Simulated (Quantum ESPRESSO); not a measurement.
# CaF2 (Fluorite): phonons by level of theory

Wanted: the same phonon run on CaF2 (Fluorite) at several levels.

Method: DFT LDA, scalar-relativistic, plane waves, PseudoDojo norm-conserving pseudopotentials, in Quantum ESPRESSO 7.5.

**Measured values to reproduce.**

“Microwave characterisation of CaF2 at cryogenic temperatures using a dielectric resonator technique” (2012, arxiv:1209.0110) reports for CaF2, fluorite, by TE011 dielectric resonator (Bridgman-grown crystal machined into a cylinder, 81 K): static dielectric constant (real relative permittivity at 29.25 GHz, 81 K) 6.505 ± 0.026 [Microwave value at 29.25 GHz; uncertainty dominated by sample dimensions].

This is a report of a sequence of runs, with most program output left out.

## 1. The structure

Symmetry: Fm-3m, No. 225, cubic system. Conventional cell: a = 5.462 Å, b = 5.462 Å, c = 5.462 Å, α = 90.00°, β = 90.00°, γ = 90.00°. Ca has 8 F at 2.37 Å nearest. Nearest to F lie 4 Ca at 2.37 Å. Farther neighbours and most contacts between anions are not listed.

Structure file:

```cif
data_structure
_symmetry_space_group_name_H-M 'P 1'
_symmetry_Int_Tables_number 1
_cell_length_a 3.8622
_cell_length_b 3.8622
_cell_length_c 3.8622
_cell_angle_alpha 60.000
_cell_angle_beta 60.000
_cell_angle_gamma 60.000
_cell_volume 40.74
loop_
_atom_site_label
_atom_site_type_symbol
_atom_site_fract_x
_atom_site_fract_y
_atom_site_fract_z
_atom_site_occupancy
Ca1 Ca 0.00000 0.00000 0.00000 1
F2 F 0.25000 0.25000 0.25000 1
F3 F 0.75000 0.75000 0.75000 1
```

## 2. A probe with smearing

A cheap run with smearing and empty bands tells whether the crystal has a gap, which decides between fixed occupations and smearing later on.

probe.in

```
 &control
    calculation='scf',
    prefix='x',
    outdir='./tmp',
    pseudo_dir='./pseudo',
    tprnfor=.true.,
    tstress=.true.,
    verbosity='high',
 /
 &system
    ibrav=0,
    nat=3,
    ntyp=2,
    ecutwfc=84.0,
    occupations='smearing',
    smearing='gaussian',
    degauss=0.01,
 /
 &electrons
    conv_thr=1.0d-07,
    mixing_beta=0.7,
    electron_maxstep=100,
 /
ATOMIC_SPECIES
 Ca     40.0780  Ca.upf
 F      18.9984  F.upf
CELL_PARAMETERS angstrom
     0.000000000    2.731000000    2.731000000
     2.731000000    0.000000000    2.731000000
     2.731000000    2.731000000    0.000000000
ATOMIC_POSITIONS crystal
 Ca     0.000000000   0.000000000   0.000000000
 F      0.250000000   0.250000000   0.250000000
 F      0.750000000   0.750000000   0.750000000
K_POINTS automatic
 6 6 6 0 0 0
```

On the command line:

```
$ OMP_NUM_THREADS=1 mpirun -n 4 pw.x -nk 4 -in probe.in > probe.out
```

The job ended after 5.3 s (4 MPI ranks of Arm Neoverse V1, shared host).

Numbers from this step:

```
volume per atom   : 13.58 Å³
pressure          : -6.752 GPa
gap on the k-mesh : 6.947 eV
```

A gap of 6.9 eV opens on this mesh, so the crystal is taken as an insulator; the start stands at -6.8 GPa.

## 3. Relaxing the cell and atoms

The relaxation runs at a cutoff a fifth above that of the response, since stress converges more slowly with the basis than frequencies do. Forces and stress are brought to rest with tight thresholds.

relax.in

```
 &control
    calculation='vc-relax',
    prefix='x',
    outdir='./tmp',
    pseudo_dir='./pseudo',
    tprnfor=.true.,
    tstress=.true.,
    forc_conv_thr=2.0d-05,
    etot_conv_thr=1.0d-07,
    nstep=40,
 /
 &system
    ibrav=0,
    nat=3,
    ntyp=2,
    ecutwfc=101,
    occupations='fixed',
    nbnd=14,
 /
 &electrons
    conv_thr=1.0d-11,
    mixing_beta=0.7,
    electron_maxstep=100,
 /
 &ions
 /
 &cell
    press_conv_thr=0.2,
 /
ATOMIC_SPECIES
 Ca     40.0780  Ca.upf
 F      18.9984  F.upf
CELL_PARAMETERS angstrom
     0.000000000    2.731000000    2.731000000
     2.731000000    0.000000000    2.731000000
     2.731000000    2.731000000    0.000000000
ATOMIC_POSITIONS crystal
 Ca     0.000000000   0.000000000   0.000000000
 F      0.250000000   0.250000000   0.250000000
 F      0.750000000   0.750000000   0.750000000
K_POINTS automatic
 6 6 6 0 0 0
```

On the command line:

```
$ OMP_NUM_THREADS=1 mpirun -n 4 pw.x -nk 4 -in relax.in > relax.out
```

Run time: 33 s. Hardware: 4 MPI ranks.

Relaxation path:

| step | energy less that of the first step (eV) | largest force (eV/Å) | pressure (GPa) | volume (Å³) |
| --- | --- | --- | --- | --- |
| 1 | 0.0000 | 0.0000 | -6.70 | 40.74 |
| 2 | -0.0467 | 0.0000 | -4.09 | 39.36 |
| 3 | -0.0689 | 0.0000 | 0.72 | 37.39 |
| 4 | -0.0695 | 0.0000 | -0.06 | 37.67 |
| 5 | -0.0695 | 0.0000 | 0.00 | 37.65 |
| 6 | -0.0695 | 0.0000 | 0.00 | 37.65 |
| 7 | -0.0693 | 0.0000 | -0.01 | 37.65 |

| conventional cell, symmetrised | before | after | change |
| --- | --- | --- | --- |
| a (Å) | 5.462 | 5.320 | -2.6 % |
| b (Å) | 5.462 | 5.320 | -2.6 % |
| c (Å) | 5.462 | 5.320 | -2.6 % |
| volume (Å³/atom) | 13.58 | 12.55 | -7.6 % |

The relaxed structure:

```
Ca F
1.0
     0.00000    2.66021    2.66021
     2.66021    0.00000    2.66021
     2.66021    2.66021    0.00000
Ca F
1 2
Cartesian
  0.0000 0.0000 0.0000
  1.3301 1.3301 1.3301
  3.9903 3.9903 3.9903
```

The last row of the table of steps is pw.x's closing run on a basis chosen anew for the final cell, so its energy can jump.

This step gave:

```yaml
volume_per_atom: 12.55 Å³
pressure: -0.008 GPa
gap_on_the_k_mesh: 7.427 eV
```

The volume changes by -7.6 % from the cell with which this run began.

## 4. Ground state

Perturbation theory inherits every error of the wavefunctions, so the threshold is set near the limit of the arithmetic. With a gap, occupations are fixed, which also allows the response to an electric field.

scf.in

```
 &control
    calculation='scf',
    prefix='x',
    outdir='./tmp',
    pseudo_dir='./pseudo',
    tprnfor=.true.,
    tstress=.true.,
 /
 &system
    ibrav=0,
    nat=3,
    ntyp=2,
    ecutwfc=84.0,
    occupations='fixed',
    nbnd=14,
 /
 &electrons
    conv_thr=1.0d-12,
    mixing_beta=0.7,
    electron_maxstep=100,
 /
ATOMIC_SPECIES
 Ca     40.0780  Ca.upf
 F      18.9984  F.upf
CELL_PARAMETERS angstrom
     0.000000000    2.660210951    2.660210951
     2.660210951    0.000000000    2.660210951
     2.660210951    2.660210951    0.000000000
ATOMIC_POSITIONS crystal
 Ca     0.000000000   0.000000000   0.000000000
 F      0.250000000   0.250000000   0.250000000
 F      0.750000000   0.750000000   0.750000000
K_POINTS automatic
 6 6 6 0 0 0
```

On the command line:

```
$ OMP_NUM_THREADS=1 mpirun -n 4 pw.x -nk 4 -in scf.in > scf.out
```

Elapsed: 7.2 s, on 4 MPI ranks; 28 s of CPU time.

Read from the output:

```yaml
pressure: -0.01100 GPa
```

The cell stands at -0.011 GPa, close enough for phonons.

## 5. Linear response at Γ

At q = 0 one unit cell holds all displacements; symmetry groups them into irreducible representations that are solved one by one. The response to a field gives ε∞ and the Born charges, which polar modes need.

ph.in

```
phonons
 &inputph
    prefix='x',
    outdir='./tmp',
    fildyn='g.dyn',
    tr2_ph=1.0d-18,
    epsil=.true.,
 /
0.000000000000 0.000000000000 0.000000000000
```

On the command line:

```
$ OMP_NUM_THREADS=1 mpirun -n 4 ph.x -nk 4 -in ph.in > ph.out
```

Elapsed: 2.3 min, on 4 MPI ranks.

Numbers from this step:

```yaml
miss_of_the_charge_sum_rule: 8.70e-4 e
largest_acoustic_frequency_at_the_zone_centre_before_the_sum_rule: -2.61 cm⁻¹
highest_optical_zone_centre_mode_no_lo_to_term: 339.6 cm⁻¹
lowest_optical_zone_centre_mode: 278.8 cm⁻¹
mean_high_frequency_dielectric_constant: 2.364
largest_born_charge_in_size_third_of_the_trace: 2.382 e
```

Born charge (rows field, columns displacement), before the sum rule (e), principal values of the symmetric part by kind of site:

| atom | atoms with these values | low | middle | high | mean |
| --- | --- | --- | --- | --- | --- |
| Ca1 | 1 | 2.38 | 2.38 | 2.38 | 2.38 |
| F2 | 2 | -1.19 | -1.19 | -1.19 | -1.19 |

In full for Ca1:

```
2.38 0.00 0.00
0.00 2.38 0.00
0.00 0.00 2.38
```

High-frequency dielectric tensor:

```
2.36 0.00 0.00
0.00 2.36 0.00
0.00 0.00 2.36
```

The acoustic modes at Γ come out as far as 2.6 cm⁻¹ from zero, where they should vanish, a small numerical error; the Born charges miss their sum rule by 8.7e-4 e, which is good.

## 6. Modes with the sum rule

A rigid shift of the crystal must cost nothing, but grids and finite bases break this; the acoustic sum rule is imposed before the matrix is diagonalised again. With Born charges the intensities follow, and the static dielectric tensor.

dynmat.in

```
 &input
    fildyn='g.dyn',
    asr='simple',
    fileig='dynmat.eig',
    lperm=.true.,
 /
```

On the command line:

```
$ dynmat.x -in dynmat.in > dynmat.out
```

Wall time 0.45 s (1 thread).

This step gave:

```
mean static dielectric constant : 7.253
```

Unit eigenvectors of the mass-weighted matrix after the sum rule; no LO-TO term. The modes at Γ (shares of kinetic energy by element, %):

| mode | frequency (cm⁻¹) | symmetry | Ca % | F % |
| --- | --- | --- | --- | --- |
| 1 | 0.0 | acoustic | 51 | 49 |
| 2 | 0.0 | acoustic | 51 | 49 |
| 3 | 0.0 | acoustic | 51 | 49 |
| 4 | 278.8 | T1u | 49 | 51 |
| 5 | 278.8 | T1u | 49 | 51 |
| 6 | 278.8 | T1u | 49 | 51 |
| 7 | 339.6 | T2g | 0 | 100 |
| 8 | 339.6 | T2g | 0 | 100 |
| 9 | 339.6 | T2g | 0 | 100 |

Displacements in mode 5 (278.8 cm⁻¹), the largest set to 1:
```
Ca1 -0.13  0.95 -0.03
F2   0.14 -1.00  0.03
F3   0.14 -1.00  0.03
```

Displacements in mode 8 (339.6 cm⁻¹), the largest set to 1:
```
Ca1  0.00  0.00  0.00
F2   0.20  0.25  1.00
F3  -0.20 -0.25 -1.00
```

Degenerate modes summed, no LO-TO term. Lines of the infrared spectrum (strongest = 100):

| position (cm⁻¹) | lines merged | label | IR intensity, relative |
| --- | --- | --- | --- |
| 279 | 3 | T1u | 100 |
| 340 | 3 | T2g | 0.0 |

Static dielectric tensor (ions relaxed, fixed cell):

```
7.25 0.00 0.00
0.00 7.25 0.00
0.00 0.00 7.25
```

The rule moves no optical mode by more than 0.1 cm⁻¹.

## 7. The LO-TO splitting (1 0 0)

A longitudinal polar mode sets up a macroscopic field that stiffens it; the term hangs on the direction from which q goes to zero.

dynmat.in

```
 &input
    fildyn='g.dyn',
    asr='simple',
    fileig='dynmat.eig',
    q(1)=1.0,
    q(2)=0.0,
    q(3)=0.0,
 /
```

On the command line:

```
$ dynmat.x -in dynmat.in > dynmat.out
```

It took 0.44 s on 1 thread.

Read from the output:

```yaml
highest_mode_moved_by_the_lo_to_term: 488.4 cm⁻¹
```

Zone-centre frequencies as printed; negative means imaginary. Modes:

| mode | frequency (cm⁻¹) |
| --- | --- |
| 1 | 0 |
| 2 | 0 |
| 3 | 0 |
| 4 | 278.8 |
| 5 | 278.8 |
| 6 | 339.6 |
| 7 | 339.6 |
| 8 | 339.6 |
| 9 | 488.4 |

The field moves one mode, from 279 to 488 cm⁻¹; the others stay.

## 8. Relaxing the cell and atoms, PBE, PseudoDojo NC

Each level has its own equilibrium cell, and frequencies belong to that cell.

The potential files change with the level, under the same file names as before.

This step: DFT PBE, scalar-relativistic, plane waves, PseudoDojo norm-conserving pseudopotentials (Quantum ESPRESSO 7.5).

relax.in, as its differences from that of step 3:

```diff
@@ -33,5 +33,5 @@
 CELL_PARAMETERS angstrom
-     0.000000000    2.731000000    2.731000000
-     2.731000000    0.000000000    2.731000000
-     2.731000000    2.731000000    0.000000000
+     0.000000000    2.660210951    2.660210951
+     2.660210951    0.000000000    2.660210951
+     2.660210951    2.660210951    0.000000000
 ATOMIC_POSITIONS crystal
```

On the command line:

```
$ OMP_NUM_THREADS=1 mpirun -n 4 pw.x -nk 4 -in relax.in > relax.out
```

Wall time 38 s (4 MPI ranks).

The steps of the relaxation:

| step | energy less that of the first step (eV) | largest force (eV/Å) | pressure (GPa) | volume (Å³) |
| --- | --- | --- | --- | --- |
| 1 | 0.0000 | 0.0000 | 9.95 | 37.65 |
| 2 | -0.0861 | 0.0000 | 4.49 | 39.59 |
| 3 | -0.1133 | 0.0000 | 0.64 | 41.35 |
| 4 | -0.1139 | 0.0000 | 0.05 | 41.65 |
| 5 | -0.1139 | 0.0000 | 0.00 | 41.68 |
| 6 | -0.1139 | 0.0000 | 0.00 | 41.68 |
| 7 | -0.1142 | 0.0000 | 0.00 | 41.68 |

| conventional cell, symmetrised | before | after | change |
| --- | --- | --- | --- |
| a (Å) | 5.320 | 5.504 | +3.4 % |
| b (Å) | 5.320 | 5.504 | +3.4 % |
| c (Å) | 5.320 | 5.504 | +3.4 % |
| volume (Å³/atom) | 12.55 | 13.89 | +10.7 % |

The relaxed structure:

```xyz
3
Lattice="0.0000 2.7519 2.7519 2.7519 0.0000 2.7519 2.7519 2.7519 0.0000" Properties=species:S:1:pos:R:3 pbc="T T T"
Ca    0.0000    0.0000    0.0000
F     1.3759    1.3759    1.3759
F     4.1278    4.1278    4.1278
```

Numbers from this step:

```yaml
volume_per_atom: 13.89 Å³
pressure: 0.003000 GPa
gap_on_the_k_mesh: 7.195 eV
```

The volume changes by +10.7 % from the cell with which this run began.

## 9. Self-consistent run for the response, PBE, PseudoDojo NC

scf.in, as its differences from that of step 4:

```diff
@@ -25,5 +25,5 @@
 CELL_PARAMETERS angstrom
-     0.000000000    2.660210951    2.660210951
-     2.660210951    0.000000000    2.660210951
-     2.660210951    2.660210951    0.000000000
+     0.000000000    2.751870766    2.751870766
+     2.751870766    0.000000000    2.751870766
+     2.751870766    2.751870766    0.000000000
 ATOMIC_POSITIONS crystal
```

On the command line:

```
$ OMP_NUM_THREADS=1 mpirun -n 4 pw.x -nk 4 -in scf.in > scf.out
```

It took 7.2 s on 4 MPI ranks.

Read from the output:

```
pressure : 0.001 GPa
```

## 10. Zone-centre response, PBE, PseudoDojo NC

It starts from a fresh copy of the ground state of step 9.

ph.in is that of step 5.

On the command line:

```
$ OMP_NUM_THREADS=1 mpirun -n 4 ph.x -nk 4 -in ph.in > ph.out
```

The job ended after 2.5 min (4 MPI ranks).

Read from the output:

```yaml
largest_acoustic_frequency_at_the_zone_centre_before_the_sum_rule: 4.98 cm⁻¹
highest_optical_zone_centre_mode_no_lo_to_term: 306.6 cm⁻¹
lowest_optical_zone_centre_mode: 229.4 cm⁻¹
mean_high_frequency_dielectric_constant: 2.257
largest_born_charge_in_size_third_of_the_trace: 2.365 e
```

Born charge (rows field, columns displacement), before the sum rule (e), principal values of the symmetric part by kind of site:

| atom | atoms with these values | low | middle | high | mean |
| --- | --- | --- | --- | --- | --- |
| Ca1 | 1 | 2.37 | 2.37 | 2.37 | 2.37 |
| F2 | 2 | -1.18 | -1.18 | -1.18 | -1.18 |

In full for Ca1:

```
2.37 0.00 0.00
0.00 2.37 0.00
0.00 0.00 2.37
```

The acoustic modes at Γ come out as far as 5.0 cm⁻¹ from zero, where they should vanish, a small numerical error; the Born charges miss their sum rule by 8.7e-4 e, which is good.

## 11. Modes with the sum rule, PBE, PseudoDojo NC

dynmat.in

```
 &input
    fildyn='g.dyn',
    asr='simple',
    fileig='dynmat.eig',
    lperm=.true.,
 /
```

On the command line:

```
$ dynmat.x -in dynmat.in > dynmat.out
```

It took 0.44 s on 1 thread.

This step gave:

```yaml
highest_optical_zone_centre_mode_no_lo_to_term: 306.5 cm⁻¹
lowest_optical_zone_centre_mode: 229.3 cm⁻¹
mean_static_dielectric_constant: 8.693
```

Unit eigenvectors of the mass-weighted matrix after the sum rule; no LO-TO term. Modes at Γ, with each element's share of the kinetic energy:

| mode | frequency (cm⁻¹) | symmetry | Ca % | F % |
| --- | --- | --- | --- | --- |
| 1 | 0.0 | acoustic | 51 | 49 |
| 2 | 0.0 | acoustic | 51 | 49 |
| 3 | 0.0 | acoustic | 51 | 49 |
| 4 | 229.4 | T1u | 49 | 51 |
| 5 | 229.4 | T1u | 49 | 51 |
| 6 | 229.4 | T1u | 49 | 51 |
| 7 | 306.5 | T2g | 0 | 100 |
| 8 | 306.5 | T2g | 0 | 100 |
| 9 | 306.5 | T2g | 0 | 100 |

Displacements in mode 5 (229.4 cm⁻¹), the largest set to 1:
```
Ca1  0.27  0.00  0.95
F2  -0.28  0.00 -1.00
F3  -0.28  0.00 -1.00
```

Displacements in mode 9 (306.5 cm⁻¹), the largest set to 1:
```
Ca1  0.00  0.00  0.00
F2   0.16  0.15  1.00
F3  -0.16 -0.15 -1.00
```

With PBE and PseudoDojo NC the highest optical mode lies at 307 cm⁻¹, -9.7 % from the first level, in a cell 10.7 % larger.

## 12. A frozen mode, PBE, PseudoDojo NC

The atoms are moved along one mode, by 0.015 Å at most in any Cartesian component, and the restoring forces give its frequency without the response code: a check of the response kernel of this functional.

frozen.in

```
 &control
    calculation='scf',
    prefix='x',
    outdir='./tmp',
    pseudo_dir='./pseudo',
    tprnfor=.true.,
 /
 &system
    ibrav=0,
    nat=3,
    ntyp=2,
    ecutwfc=84.0,
    occupations='fixed',
    nbnd=14,
 /
 &electrons
    conv_thr=1.0d-11,
    mixing_beta=0.7,
    electron_maxstep=100,
 /
ATOMIC_SPECIES
 Ca     40.0780  Ca.upf
 F      18.9984  F.upf
CELL_PARAMETERS angstrom
     0.000000000    2.751870766    2.751870766
     2.751870766    0.000000000    2.751870766
     2.751870766    2.751870766    0.000000000
ATOMIC_POSITIONS crystal
 Ca     0.000000000   0.000000000   0.000000000
 F      0.252697045   0.252753792   0.248095044
 F      0.747302955   0.747246208   0.751904956
K_POINTS automatic
 6 6 6 0 0 0
```

On the command line:

```
$ OMP_NUM_THREADS=1 mpirun -n 4 pw.x -nk 4 -in frozen.in > frozen.out
```

The job ended after 38 s (4 MPI ranks).

Read from the output:

* gap on the k-mesh: 7.192 eV
* frequency from the forces: 306.4 cm⁻¹
* frequency from linear response: 306.5 cm⁻¹

The forces give 306.4 cm⁻¹ against 306.5 cm⁻¹ from linear response after the sum rule.

## 13. Check by a frozen phonon, PBE, PseudoDojo NC

frozen.in, as its differences from that of step 12:

```diff
@@ -28,5 +28,5 @@
 ATOMIC_POSITIONS crystal
- Ca     0.000000000   0.000000000   0.000000000
- F      0.252697045   0.252753792   0.248095044
- F      0.747302955   0.747246208   0.751904956
+ Ca     0.002534792  -0.002542943   0.002633339
+ F      0.247326238   0.252682372   0.247222925
+ F      0.747326238   0.752682372   0.747222925
 K_POINTS automatic
```

The job ended after 26 s (4 MPI ranks).

Read from the output:

```yaml
gap_on_the_k_mesh: 7.193 eV
frequency_from_the_forces: 229.5 cm⁻¹
frequency_from_linear_response: 229.4 cm⁻¹
```

The forces give 229.5 cm⁻¹ against 229.4 cm⁻¹ from linear response after the sum rule.

## 14. The LO-TO splitting (0 0 1)

dynmat.in

```
 &input
    fildyn='g.dyn',
    asr='simple',
    fileig='dynmat.eig',
    q(1)=0.0,
    q(2)=0.0,
    q(3)=1.0,
 /
```

On the command line:

```
$ dynmat.x -in dynmat.in > dynmat.out
```

Elapsed: 0.44 s, on 1 thread.

This step gave:

```
highest mode moved by the LO-TO term : 450.1 cm⁻¹
```

Zone-centre frequencies as printed; negative means imaginary. Modes:

| mode | frequency (cm⁻¹) |
| --- | --- |
| 1 | 0 |
| 2 | 0 |
| 3 | 0 |
| 4 | 229.3 |
| 5 | 229.3 |
| 6 | 306.5 |
| 7 | 306.5 |
| 8 | 306.5 |
| 9 | 450.1 |

The field moves one mode, from 229 to 450 cm⁻¹; the others stay.

## 15. Relaxing the cell and atoms, PBEsol, PseudoDojo NC

The potential files change with the level, under the same file names as before.

This step: DFT PBEsol, scalar-relativistic, plane waves, PseudoDojo norm-conserving pseudopotentials (Quantum ESPRESSO 7.5).

relax.in is that of step 8.

On the command line:

```
$ OMP_NUM_THREADS=1 mpirun -n 4 pw.x -nk 4 -in relax.in > relax.out
```

Elapsed: 33 s, on 4 MPI ranks.

Relaxation path:

| step | energy less that of the first step (eV) | largest force (eV/Å) | pressure (GPa) | volume (Å³) |
| --- | --- | --- | --- | --- |
| 1 | 0.0000 | 0.0000 | 5.14 | 37.65 |
| 2 | -0.0234 | 0.0000 | 2.44 | 38.65 |
| 3 | -0.0310 | 0.0000 | 0.20 | 39.59 |
| 4 | -0.0310 | 0.0000 | 0.01 | 39.68 |
| 5 | -0.0310 | 0.0000 | 0.00 | 39.68 |
| 6 | -0.0312 | 0.0000 | 0.00 | 39.68 |

| conventional cell, symmetrised | before | after | change |
| --- | --- | --- | --- |
| a (Å) | 5.320 | 5.414 | +1.8 % |
| b (Å) | 5.320 | 5.414 | +1.8 % |
| c (Å) | 5.320 | 5.414 | +1.8 % |
| volume (Å³/atom) | 12.55 | 13.23 | +5.4 % |

Final coordinates:

```cif
data_structure
_symmetry_space_group_name_H-M 'P 1'
_symmetry_Int_Tables_number 1
_cell_length_a 3.8285
_cell_length_b 3.8285
_cell_length_c 3.8285
_cell_angle_alpha 60.000
_cell_angle_beta 60.000
_cell_angle_gamma 60.000
_cell_volume 39.68
loop_
_atom_site_label
_atom_site_type_symbol
_atom_site_fract_x
_atom_site_fract_y
_atom_site_fract_z
_atom_site_occupancy
Ca1 Ca 0.00000 0.00000 0.00000 1
F2 F 0.25000 0.25000 0.25000 1
F3 F 0.75000 0.75000 0.75000 1
```

This step gave:

- volume per atom: 13.23 Å³
- pressure: 0.003000 GPa
- gap on the k-mesh: 7.297 eV

The volume changes by +5.4 % from the cell with which this run began.

## 16. Self-consistent run for the response, PBEsol, PseudoDojo NC

scf.in, as its differences from that of step 9:

```diff
@@ -25,5 +25,5 @@
 CELL_PARAMETERS angstrom
-     0.000000000    2.751870766    2.751870766
-     2.751870766    0.000000000    2.751870766
-     2.751870766    2.751870766    0.000000000
+     0.000000000    2.707159159    2.707159159
+     2.707159159    0.000000000    2.707159159
+     2.707159159    2.707159159    0.000000000
 ATOMIC_POSITIONS crystal
```

On the command line:

```
$ OMP_NUM_THREADS=1 mpirun -n 4 pw.x -nk 4 -in scf.in > scf.out
```

It took 7.1 s on 4 MPI ranks; 28 s of CPU time.

This step gave:

* pressure: 0 GPa

[end of part 1 of 2]

[Host names and launcher messages were left out of these logs when they were recorded.]

[Logs are printed without paths, hosts, clocks, repeated set-up lines and the standing remarks that a program may print on its own settings, such as how far it seeks lower states.]

[Hosts, paths, dates, database ids (printed as entryN), source tags and the programs' standing remarks are cut or masked in the printed files.]
